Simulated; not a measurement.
**BaMn2Bi2: parallel and opposed starts**

Wanted: the moments of BaMn2Bi2 and the energy of each order that was tried.

Main program and level: unnamed code; LDA; plane-wave spin-polarised DFT, collinear, default PAW files, self-consistent single point.

## 1. The starting structure

It takes space group I4/mmm (No. 139, tetragonal). Conventional cell: a = 4.493 Å, b = 4.493 Å, c = 14.556 Å, α = 90.00°, β = 90.00°, γ = 90.00°. Nearest to Ba lie 8 Bi at 3.72 Å. Mn has 4 Bi at 2.82 Å nearest. Nearest to Bi lie 4 Mn at 2.82 Å and 4 Ba at 3.72 Å. Farther neighbours are not listed.

## 2. Order 1, typed as ferro ++

The first start has every moment pointing the same way.

The input, input.yaml:

```yaml
crystal:
  lattice:
    - [-2.2462852742, 2.2462852742, 7.2781801451]
    - [2.2462852742, -2.2462852742, 7.2781801451]
    - [2.2462852742, 2.2462852742, -7.2781801451]
  atoms:
    - { symbol: Ba, position: [0.0, 0.0, 0.0] }
    - { symbol: Mn, position: [0.25, 0.75, 0.5], spin: 3.5 }
    - { symbol: Mn, position: [0.75, 0.25, 0.5], spin: 3.5 }
    - { symbol: Bi, position: [0.366788, 0.366788, 0.0] }
    - { symbol: Bi, position: [0.633212, 0.633212, 0.0] }
magnetization:
  spin_polarized: true
kpoints:
  mp_grid: { grid: [12, 12, 12] }
hamiltonian:
  xc: lda
scf:
  occupations: { method: fermi_dirac, width: 0.1 }
  lower_state_search: "off"
checkpoint:
  write: ground.run
  compress: false
  write_wavefunctions: false
  write_every: 100000
```

The run is started by

```bash
$ dft run input.yaml --threads 4 --pin off --max-ram 8192MiB --backend cpu --events-out ev --progress --plain --runs-dir out
```

Numbers of over 12 decimals in the logs are rounded to 6 here.

The program printed:

```text
basis.fft_grid_basis auto: the FFT boxes are laid along the combinations [[1, 0, 1], [0, 1, 1], [0, 0, 1]] of the cell's own vectors, 4.493, 4.493 and 7.941 Å long. The dense box has 32×32×54 points. Along the cell's own vectors, as sized, it would have 54×54×54, 2.85 times as many. Of the 16 symmetry operations that the crystal satisfies within crystal.symmetry.tolerance (time reversal apart; of a slab, those that k [...]
Engine: dft, aarch64-unknown-linux-gnu
Pseudopotentials: kind: paw
Pseudopotential: Ba, paw, valence charge 10, recommended cutoff 420 eV (normal), Ba.paw
Pseudopotential: Mn, paw, valence charge 15, recommended cutoff 420 eV (normal), Mn.paw
Pseudopotential: Bi, paw, valence charge 15, recommended cutoff 420 eV (normal), Bi.paw
Functional definition: SPW92
  exchange = slater_x
  correlation = pw_c
Crystal: 5 atoms, lattice volume = 146.897 Å³
Basis set: ecut = 420 eV, 2873 PW (Γ), FFT grids on a1+a3, a2+a3, a3
Bands: 47, of which v1, the nominal top of the filled ones, is band 35 counted from 1 (34 counted from 0)
Symmetry: 16 space group operations
Space group: I4/mmm (ITA 139), of the structure as read, at distance tolerance 5.3e-5 Å
Magnetic group: BNS 139.531 (UNI 1191), of the structure as read, at distance tolerance 5.3e-5 Å
k-points: 163 of 1728
Non-local potential: Ba, projectors of the file, l = 0: 3, l = 1: 2, l = 2: 2, l = 3: 2
Non-local potential: Mn, projectors of the file, l = 0: 3, l = 1: 2, l = 2: 3, l = 3: 1
Non-local potential: Bi, projectors of the file, l = 0: 2, l = 1: 2, l = 2: 2, l = 3: 2
PAW form: soft (Blöchl's): semilocal exchange-correlation on the pseudo side does not see the compensation charge
PAW frozen core: Ba, regenerated for the run's functional, and the local potential with it (the file was generated under x = pbe(κ = 0.804, μ = 0.219515), c = pbe(β = 0.066725))
PAW frozen core: Mn, regenerated for the run's functional, and the local potential with it (the file was generated under x = pbe(κ = 0.804, μ = 0.219515), c = pbe(β = 0.066725))
PAW frozen core: Bi, regenerated for the run's functional, and the local potential with it (the file was generated under x = pbe(κ = 0.804, μ = 0.219515), c = pbe(β = 0.066725))
PAW one-centre angular grid: Ba, 194 points (default); XC on 64 Gauss nodes
PAW one-centre angular grid: Mn, 590 points (default); XC on 64 Gauss nodes
PAW one-centre angular grid: Bi, 590 points (default); XC on 64 Gauss nodes
Initial density: superposition of atomic densities (chi_scale 0.1, normalization cell, long waves kept (reshape's long-wave potential 0.02 eV rms))
Starting moments: Σ|m| = 7 μB on 2 of 5 sites
Initial wavefunctions: pseudopotential atomic-orbital guess
Functional: x = slater, c = lda
SCF iter   1: F=—  HF=-37636.078125 eV  |F-HF|=—  |Δ(HF+E_count)|=         —  Δρ=6.45e-2 (↑4.68e-2 ↓6.45e-2)  dr2=2.56e1  dr2_m=1.70e-1  M=5.683 μB ∫|m|=6.328 μB  β_m=0.30  ethr=3.10e-3  ⟨swp⟩=11.1  Hψ=77432  notcnv=0  defer=22
preconditioner: auto → Kerker (q_TF=auto, 2.411 Å⁻¹)  [metal: Δε(μ)=0.002 eV  Ē_g=13.209 eV  σ=0.100 eV  W_gap=0.01  n_scr=32 (ndim 8)  ℏωp=22.1 eV  f_vac=0.000  D(μ)=6.50/eV (n_scr^D=54)]
spin=Collinear: Kerker preconditioning applied to the charge; magnetization (m = ρ↑ − ρ↓) channel mixes plain (no charge-response kernel on spin).
SCF iter   2: F=—  HF=-37634.196953 eV  |F-HF|=—  |Δ(HF+E_count)|=    1.88e0  Δρ=3.58e-2 (↑1.83e-2 ↓3.58e-2)  dr2=5.70e0  dr2_m=1.96e-1  M=7.600 μB ∫|m|=7.944 μB  β_m=0.30  ethr=3.10e-3  ⟨swp⟩=4.0  Hψ=36534  notcnv=0  defer=438
Mixer restart at iter 2: flushing history
spin-set hold released at iteration 2 (the charge has settled, or the pull on large starting moments outlasts its swing): the magnetisation degrees of freedom join the quasi-Newton model from the next iteration; the mixer history was flushed
SCF iter   3: F=—  HF=-37633.623164 eV  |F-HF|=—  |Δ(HF+E_count)|=   5.74e-1  Δρ=1.67e-2 (↑1.67e-2 ↓9.47e-3)  dr2=1.18e0  dr2_m=1.12e-1  M=7.295 μB ∫|m|=7.687 μB  β_m=0.31  ethr=3.10e-3  ⟨swp⟩=3.8  Hψ=28544  notcnv=0  defer=99
SCF iter   4: F=—  HF=-37633.467566 eV  |F-HF|=—  |Δ(HF+E_count)|=   1.56e-1  Δρ=1.27e-2 (↑1.00e-2 ↓1.27e-2)  dr2=5.99e-1  dr2_m=1.20e-1  M=7.575 μB ∫|m|=7.929 μB  β_m=0.21  ethr=1.68e-3  ⟨swp⟩=2.5  Hψ=18698  notcnv=0  defer=103
SCF iter   5: F=—  HF=-37633.376978 eV  |F-HF|=—  |Δ(HF+E_count)|=   9.06e-2  Δρ=8.89e-3 (↑6.58e-3 ↓8.89e-3)  dr2=2.82e-1  dr2_m=5.94e-2  M=7.748 μB ∫|m|=8.083 μB  β_m=0.53  ethr=8.56e-4  ⟨swp⟩=3.2  Hψ=21902  notcnv=0  defer=186
SCF iter   6: F=—  HF=-37633.316979 eV  |F-HF|=—  |Δ(HF+E_count)|=   6.00e-2  Δρ=1.15e-3 (↑9.24e-4 ↓1.15e-3)  dr2=2.84e-2  dr2_m=7.14e-5  M=8.015 μB ∫|m|=8.326 μB  β_m=0.59  ethr=4.03e-4  ⟨swp⟩=4.1  Hψ=29391  notcnv=0  defer=196
SCF iter   7: F=—  HF=-37633.314375 eV  |F-HF|=—  |Δ(HF+E_count)|=   2.60e-3  Δρ=7.60e-4 (↑7.60e-4 ↓5.29e-4)  dr2=5.38e-3  dr2_m=3.28e-4  M=7.977 μB ∫|m|=8.291 μB  β_m=0.80  ethr=4.06e-5  ⟨swp⟩=1.8  Hψ=16590  notcnv=0  defer=196
SCF iter   8: F=—  HF=-37633.313782 eV  |F-HF|=—  |Δ(HF+E_count)|=   5.93e-4  Δρ=2.57e-4 (↑2.57e-4 ↓2.31e-4)  dr2=3.01e-4  dr2_m=5.54e-5  M=7.939 μB ∫|m|=8.257 μB  β_m=0.90  ethr=7.69e-6  ⟨swp⟩=1.5  Hψ=15926  notcnv=0  defer=196
SCF iter   9: F=—  HF=-37633.313768 eV  |F-HF|=—  |Δ(HF+E_count)|=   1.38e-5  Δρ=2.11e-4 (↑2.11e-4 ↓1.76e-4)  dr2=2.14e-4  dr2_m=1.05e-6  M=7.936 μB ∫|m|=8.254 μB  β_m=0.95  ethr=4.30e-7  ⟨swp⟩=2.0  Hψ=24856  notcnv=0  defer=197
SCF iter  10: F=—  HF=-37633.313744 eV  |F-HF|=—  |Δ(HF+E_count)|=   2.43e-5  Δρ=4.34e-5 (↑4.25e-5 ↓4.34e-5)  dr2=1.01e-5  dr2_m=9.07e-8  M=7.932 μB ∫|m|=8.251 μB  β_m=0.94  ethr=3.06e-7  ⟨swp⟩=2.0  Hψ=18152  notcnv=0  defer=197
SCF iter  11: F=—  HF=-37633.313745 eV  |F-HF|=—  |Δ(HF+E_count)|=   1.35e-6  Δρ=2.08e-5 (↑1.44e-5 ↓2.08e-5)  dr2=2.46e-6  dr2_m=2.39e-8  M=7.932 μB ∫|m|=8.251 μB  β_m=0.97  ethr=1.45e-8  ⟨swp⟩=2.2  Hψ=25615  notcnv=0  defer=193
SCF iter  12: F=-37633.313745 eV  HF=-37633.313745 eV  |F-HF|=1.12e-8  |Δ(HF+E_count)|=   1.44e-7  Δρ=2.39e-6 (↑2.39e-6 ↓2.15e-6)  dr2=2.06e-8  dr2_m=3.41e-9  M=7.932 μB ∫|m|=8.251 μB  ethr=1.43e-10  ⟨swp⟩=10.2  Hψ=71947  notcnv=0
SCF 1 converged in 12 iterations: F = -37633.313745 eV  dr2 = 2.06e-8
  greatest PAW one-centre occupation: 1.003 electrons in one spin orbital (limit 2), on the Mn atom at site 2 (counted from 0), in its partial waves of l = 1
SCF converged after 12 iterations
Magnetization: 7.9323 μB (38.9661 up, 31.0339 down)
Absolute magnetization: 8.2588 μB (∫|ρ↑−ρ↓|, with the PAW one-centre terms)
Spin contamination: 0.2654 ħ² per cell (⟨S²⟩ above its minimum at these occupations)
Per-site moments (μB) at R_I (Å): [(0.038682, 1.535234), (3.751530, 1.162037), (3.751530, 1.162037), (-0.042606, 1.162037), (-0.042606, 1.162037)]
Free energy (F): -37633.313745 eV
Harris-Foulkes:  -37633.313745 eV  (|F-HF|=1.12e-8)
Internal energy: -37633.145065 eV  (E = F + TS)
E sigma→0 (E₀):  -37633.229405 eV
Entropy (-TS):   -0.168679 eV (-33.736 meV/atom)
Fermi energy:    9.990882 eV
--- Per-component energies (eV) ---
  E_band       = -861.757620
  E_kinetic    = 1380.257703
  E_local      = -9573.487813  (includes V_loc(G=0)·N_el)
  E_nonlocal   = 1692.595700
  E_hartree    = 3789.601390
  E_xc         = -686.961096
  E_vxc        = -707.377387  (∫ρ·V_xc dr)
  E_paw        = -28260.843668  (= ΣΔE_a)
  E_vpaw       = -1232.940394  (= ΣTr[D̂ρ^β])
  E_aug_tail   = -0.001084  (compensation charges beyond the density's cutoff)
  E_ewald      = -5975.346849
  E_core_change = 1.040652  (= ΣΔE_core)
  E_smearing   = -0.168679  (= −TS)
  E_closure    = -0.000000  (closes the sum)
  Σ components = -37633.313745   (vs F -37633.313745, Δ=0.00e0)
```

It took 56 s on 4 threads of Arm Neoverse V1, shared host; peak memory 1.6 GiB; 3.5 min of CPU time.

Reading the cycles: dr2 is the Hartree energy of the density residual (eV), the measure of convergence; HF is the Harris–Foulkes estimate of the energy, which meets the free energy F at convergence.

Site moment by atom:

| atom | site moment (μB) |
| --- | --- |
| Ba1 | 0.04 |
| Mn2 | 3.75 |
| Mn3 | 3.75 |
| Bi4 | -0.04 |
| Bi5 | -0.04 |

The run ends ferromagnetic, with moments up to 3.75 μB.

## 3. Order 2, typed as antiferro +−

Now an order with opposed moments, at the same cutoff and smearing.

Changes to input.yaml since step 2:

```diff
@@ -8,3 +8,3 @@
     - { symbol: Mn, position: [0.25, 0.75, 0.5], spin: 3.5 }
-    - { symbol: Mn, position: [0.75, 0.25, 0.5], spin: 3.5 }
+    - { symbol: Mn, position: [0.75, 0.25, 0.5], spin: -3.5 }
     - { symbol: Bi, position: [0.366788, 0.366788, 0.0] }
```

The program printed:

```text
[...]
Crystal: 5 atoms, lattice volume = 146.897 Å³
Basis set: ecut = 420 eV, 2873 PW (Γ), FFT grids on a1+a3, a2+a3, a3
Bands: 47, of which v1, the nominal top of the filled ones, is band 35 counted from 1 (34 counted from 0)
Symmetry: 8 space group operations
[...]
k-points: 163 of 1728 (time reversal used)
[...]
Starting moments: Σ|m| = 7 μB on 2 of 5 sites
Starting magnetic order: antiferromagnet; an inversion exchanges its spin sublattices: spin-degenerate at every k-point
[...]
SCF iter   1: F=—  HF=-37636.200709 eV  |F-HF|=—  |Δ(HF+E_count)|=         —  Δρ=5.40e-2 (↑5.40e-2 ↓5.40e-2)  dr2=2.38e1  dr2_m=1.06e-1  M=-0.000 μB ∫|m|=6.431 μB  β_m=0.30  ethr=3.10e-3  ⟨swp⟩=10.6  Hψ=77466  notcnv=0  defer=148
[...]
SCF iter  13: F=-37633.771945 eV  HF=-37633.771945 eV  |F-HF|=1.75e-8  |Δ(HF+E_count)|=   1.11e-7  Δρ=2.17e-6 (↑1.98e-6 ↓2.17e-6)  dr2=3.02e-8  dr2_m=7.89e-10  M=0.000 μB ∫|m|=8.266 μB  ethr=1.43e-10  ⟨swp⟩=9.8  Hψ=70980  notcnv=0
SCF 1 converged in 13 iterations: F = -37633.771945 eV  dr2 = 3.02e-8
[...]
SCF converged after 13 iterations
Magnetization: 0.0000 μB (35.0000 up, 35.0000 down)
Absolute magnetization: 8.2704 μB (∫|ρ↑−ρ↓|, with the PAW one-centre terms)
[...]
Per-site moments (μB) at R_I (Å): [(-4.2071803328432676e-7, 1.535234), (3.783324, 1.162037), (-3.783319, 1.162037), (-7.004383961870691e-7, 1.162037), (-7.004383964596368e-7, 1.162037)]
Free energy (F): -37633.771945 eV
[...]
Internal energy: -37633.735089 eV  (E = F + TS)
E sigma→0 (E₀):  -37633.753517 eV
Entropy (-TS):   -0.036856 eV (-7.371 meV/atom)
Fermi energy:    10.042286 eV
[...]
```

It took 93 s on 4 threads; peak memory 1.7 GiB; 6.1 min of CPU time.

Site moment by atom:

| atom | site moment (μB) |
| --- | --- |
| Ba1 | 0.00 |
| Mn2 | 3.78 |
| Mn3 | -3.78 |
| Bi4 | 0.00 |
| Bi5 | 0.00 |

The run ends antiferromagnetic, with moments up to 3.78 μB, 91.6 meV an atom below the first run in free energy.

## 4. Order 3, typed as antiferro q=(0,0,1/2) +−+−

Wavevectors q are in fractions of the reciprocal vectors of the first cell as typed.

The cell is doubled to 10 atoms to hold this order.

input.yaml, the sections that differ from step 3:

```yaml
crystal:
  lattice:
    - [-2.2462852742, 2.2462852742, 7.2781801451]
    - [2.2462852742, -2.2462852742, 7.2781801451]
    - [4.4925705484, 4.4925705484, -14.5563602902]
  atoms:
    - { symbol: Ba, position: [0.0, 0.0, 0.0] }
    - { symbol: Ba, position: [0.0, 0.0, 0.5] }
    - { symbol: Mn, position: [0.25, 0.75, 0.25], spin: 3.5 }
    - { symbol: Mn, position: [0.25, 0.75, 0.75], spin: -3.5 }
    - { symbol: Mn, position: [0.75, 0.25, 0.25], spin: 3.5 }
    - { symbol: Mn, position: [0.75, 0.25, 0.75], spin: -3.5 }
    - { symbol: Bi, position: [0.366788, 0.366788, 0.0] }
    - { symbol: Bi, position: [0.366788, 0.366788, 0.5] }
    - { symbol: Bi, position: [0.633212, 0.633212, 0.0] }
    - { symbol: Bi, position: [0.633212, 0.633212, 0.5] }
kpoints:
  mp_grid: { grid: [12, 12, 6] }
# magnetization, hamiltonian, scf, checkpoint: as in step 3
```

The program printed:

```text
[...]
Crystal: 10 atoms, lattice volume = 293.794 Å³
Basis set: ecut = 420 eV, 5719 PW (Γ)
Bands: 93, of which v1, the nominal top of the filled ones, is band 70 counted from 1 (69 counted from 0)
[... 1 set-up line as in the run before ...]
[...]
k-points: 154 of 864
[...]
Starting moments: Σ|m| = 14 μB on 4 of 10 sites
[...]
Free energy (F): -75267.151263 eV
[...]
Internal energy: -75267.015363 eV  (E = F + TS)
E sigma→0 (E₀):  -75267.083313 eV
Entropy (-TS):   -0.135899 eV (-13.590 meV/atom)
Fermi energy:    9.965559 eV
[...]
[key lines of the parts left out:]
SCF converged after 15 iterations
Magnetization: 0.0000 μB (70.0000 up, 70.0000 down)
```

Elapsed: 2.6 min, on 4 threads; peak memory 4.3 GiB; 10 min of CPU time.

Site moment by atom:

| atom | site moment (μB) |
| --- | --- |
| Ba1 | 0.00 |
| Ba2 | 0.00 |
| Mn3 | 3.78 |
| Mn4 | -3.78 |
| Mn5 | 3.78 |
| Mn6 | -3.78 |
| Bi7 | 0.00 |
| Bi8 | 0.00 |
| Bi9 | 0.00 |
| Bi10 | 0.00 |

The run ends antiferromagnetic, with moments up to 3.78 μB, 52.4 meV an atom below the first run in free energy.

## 5. Start 4: antiferro q=(0,1/2,0) +−+−

The density is converged from the given moments; the state reached depends on that start.

This order needs a doubled cell of 10 atoms.

This run holds the same structure in another cell (b 7.941 → 15.883 Å, c 15.883 → 7.941 Å).

input.yaml, the sections that differ from step 4:

```yaml
crystal:
  lattice:
    - [-2.2462852742, 2.2462852742, 7.2781801451]
    - [4.4925705484, -4.4925705484, 14.5563602902]
    - [2.2462852742, 2.2462852742, -7.2781801451]
  atoms:
    - { symbol: Ba, position: [0.0, 0.0, 0.0] }
    - { symbol: Ba, position: [0.0, 0.5, 0.0] }
    - { symbol: Mn, position: [0.25, 0.375, 0.5], spin: 3.5 }
    - { symbol: Mn, position: [0.25, 0.875, 0.5], spin: -3.5 }
    - { symbol: Mn, position: [0.75, 0.125, 0.5], spin: 3.5 }
    - { symbol: Mn, position: [0.75, 0.625, 0.5], spin: -3.5 }
    - { symbol: Bi, position: [0.366788, 0.183394, 0.0] }
    - { symbol: Bi, position: [0.366788, 0.683394, 0.0] }
    - { symbol: Bi, position: [0.633212, 0.316606, 0.0] }
    - { symbol: Bi, position: [0.633212, 0.816606, 0.0] }
kpoints:
  mp_grid: { grid: [12, 6, 12] }
# magnetization, hamiltonian, scf, checkpoint: as in step 4
```

The program printed:

```text
[...]
Crystal: 10 atoms, lattice volume = 293.794 Å³
Basis set: ecut = 420 eV, 5729 PW (Γ), FFT grids on a1+a3, a2+2a3, a3
Bands: 93, of which v1, the nominal top of the filled ones, is band 70 counted from 1 (69 counted from 0)
Symmetry: 4 space group operations
[...]
k-points: 242 of 864
[...]
Starting moments: Σ|m| = 14 μB on 4 of 10 sites
[...]
Free energy (F): -75267.092547 eV
[...]
Internal energy: -75266.884714 eV  (E = F + TS)
E sigma→0 (E₀):  -75266.988631 eV
Entropy (-TS):   -0.207832 eV (-20.783 meV/atom)
Fermi energy:    9.997600 eV
[...]
[key lines of the parts left out:]
SCF converged after 12 iterations
Magnetization: 0.0000 μB (70.0000 up, 70.0000 down)
```

It took 2.6 min on 4 threads; peak memory 6.1 GiB; 10 min of CPU time.

The run ends antiferromagnetic, with moments up to 3.76 μB, 46.5 meV an atom below the first run in free energy.

## 6. Ranking

Lowest of the starts tried; no proof of the ground state. Ranking, by row:

| typed order | final state | order kept | energy over the lowest (meV an atom) | energy (meV a magnetic atom) | largest moment (μB) | net moment (μB a cell) | atoms |
| --- | --- | --- | --- | --- | --- | --- | --- |
| antiferro +- | antiferromagnetic | yes | 0 | 0 | 3.783 | 0 | 5 |
| antiferro q=(0,0,1/2) +-+- | antiferromagnetic | yes | 39.26 | 98.16 | 3.779 | 0 | 10 |
| antiferro q=(0,1/2,0) +-+- | antiferromagnetic | yes | 45.13 | 112.8 | 3.759 | 0 | 10 |
| ferro ++ | ferromagnetic | yes | 91.64 | 229.1 | 3.752 | 7.932 | 5 |

## 7. Results

```json
{"lowest state found": "antiferromagnetic (typed antiferro +−)", "largest site moment in that state": "3.78 μB", "net moment a cell in that state": "0 μB", "next state": "antiferromagnetic, 98.2 meV a magnetic atom higher"}
```

What this shows: Of the runs that finished, the antiferromagnetic state from the start «antiferro +−» lies lowest, with moments up to 3.78 μB, 98 meV a magnetic atom below the next, another antiferromagnetic state. The moments on Mn change by no more than 1 % between the orders, so they keep their size.

To bear in mind: Only free energies at a smearing of 0.1 eV are compared; with states at the Fermi level the differences shift at zero width. Only 4 distinct collinear end states were compared; further patterns, canted and longer-period orders are not in the ranking. The cell is a computed entry of a database, at its computed volume; whether it is the phase that this substance takes at low temperature was not checked, so the results belong to this structure alone. The program's own search for lower states was off in the run that this rests on.

[Logs and program files are shortened in this print: banners, set-up blocks, solver, clock and traceback lines can be left out without a mark of their own.]

[Logs are printed without paths, hosts, clocks, repeated set-up lines and the standing remarks that a program may print on its own settings, such as how far it seeks lower states.]

[Hosts, paths, dates, database ids (printed as entryN), source tags and the programs' standing remarks are cut or masked in the printed files.]

[Where a cell is said to come from a database of computed structures, the database is the Materials Project.]
